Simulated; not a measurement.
Computed results, one entry a study.

**CuI (Marshite, F-43m): phonons and vibrational spectra**

It takes space group F-43m (No. 216, cubic). Conventional cell: a = 5.853 Å, b = 5.853 Å, c = 5.853 Å, α = 90.00°, β = 90.00°, γ = 90.00°. Nearest to Cu lie 4 I at 2.53 Å. Nearest to I lie 4 Cu at 2.53 Å. Farther neighbours and most contacts between anions are not listed.

| Item | Value |
| --- | --- |
| method | DFT LDA, scalar-relativistic, plane waves, PseudoDojo norm-conserving pseudopotentials |
| program | unnamed code |
| settings of one run | cutoff 1251.72 eV, 12×12×12 k-mesh, 2×2×2 q-mesh, fixed occupations, PAW set nc |
| cost | 7 runs, 11 min in all on 4 threads of Arm Neoverse V2, shared host (the runs of this entry) |
| notes | The database entry behind the starting cell differs from later determinations by our own check (about 0.15 % long (mineral sample)). In doubt: a PseudoDojo file used here is known to give poor structures and forces, which bears on pressures, cells, forces and phonons. The program’s warnings: phonon interpolation lacks quadrupole term. Magnetic starts were tried first and their moments did not last, so the runs shown are non-magnetic; if the real compound is magnetic, its cell and modes can differ much. The program warns that the interpolation holds no quadrupole term, so branches close to Γ can be off in this crystal. Spin-orbit coupling is left out, which can matter for the heavy elements here. With the macroscopic field of the longitudinal modes the top of the zone-centre spectrum lies at 166 cm⁻¹, against 156 cm⁻¹ without it. Averaged over orientations, the strongest Raman line at 532 nm and 300 K is at 156 cm⁻¹, among the modes without the field; their longitudinal partners can be Raman active too. The tensors are the static, non-resonant ones, while 532 nm light (2.33 eV) lies above the computed gap. The q mesh stands for a supercell only 8.3 Å across, so branches between the solved wavevectors are rough. These are harmonic frequencies at zero temperature: anharmonic shifts, linewidths and thermal expansion are left out. |
| space group after relaxation (within 0.01 Å) | F-43m |
| gap on the k-mesh | 1.21 eV |
| highest optical mode at the zone centre (no LO-TO term) | 156 cm⁻¹ |
| top of the zone-centre spectrum with the field | 166 cm⁻¹ |
| lowest optical zone-centre mode | 156 cm⁻¹ |
| mean static dielectric constant | 7.77 |
| largest Born charge (third of the trace) | 0.957 e |
| lowest mode on the q mesh (acoustic modes at Γ apart) | 39.0 cm⁻¹ |
| zero-point energy per atom | 21.5 meV |
| heat capacity at 300 K | 24.2 J/(mol atoms K) |
| vibrational entropy at 300 K | 43.5 J/(mol atoms K) |
| Debye temperature (second moment) | 235 K |
| imaginary modes on the 2×2×2 q mesh | none |

The structure is a minimum as far as tested: no mode is imaginary at the 3 irreducible wavevectors of the 2×2×2 mesh, and the softest away from the acoustic zeros lies at 39 cm⁻¹. Without the field, the optical modes at Γ form one degenerate level at 156 cm⁻¹.

[Hosts, paths, dates, database ids (printed as entryN), source tags and the programs' standing remarks are cut or masked in the printed files.]
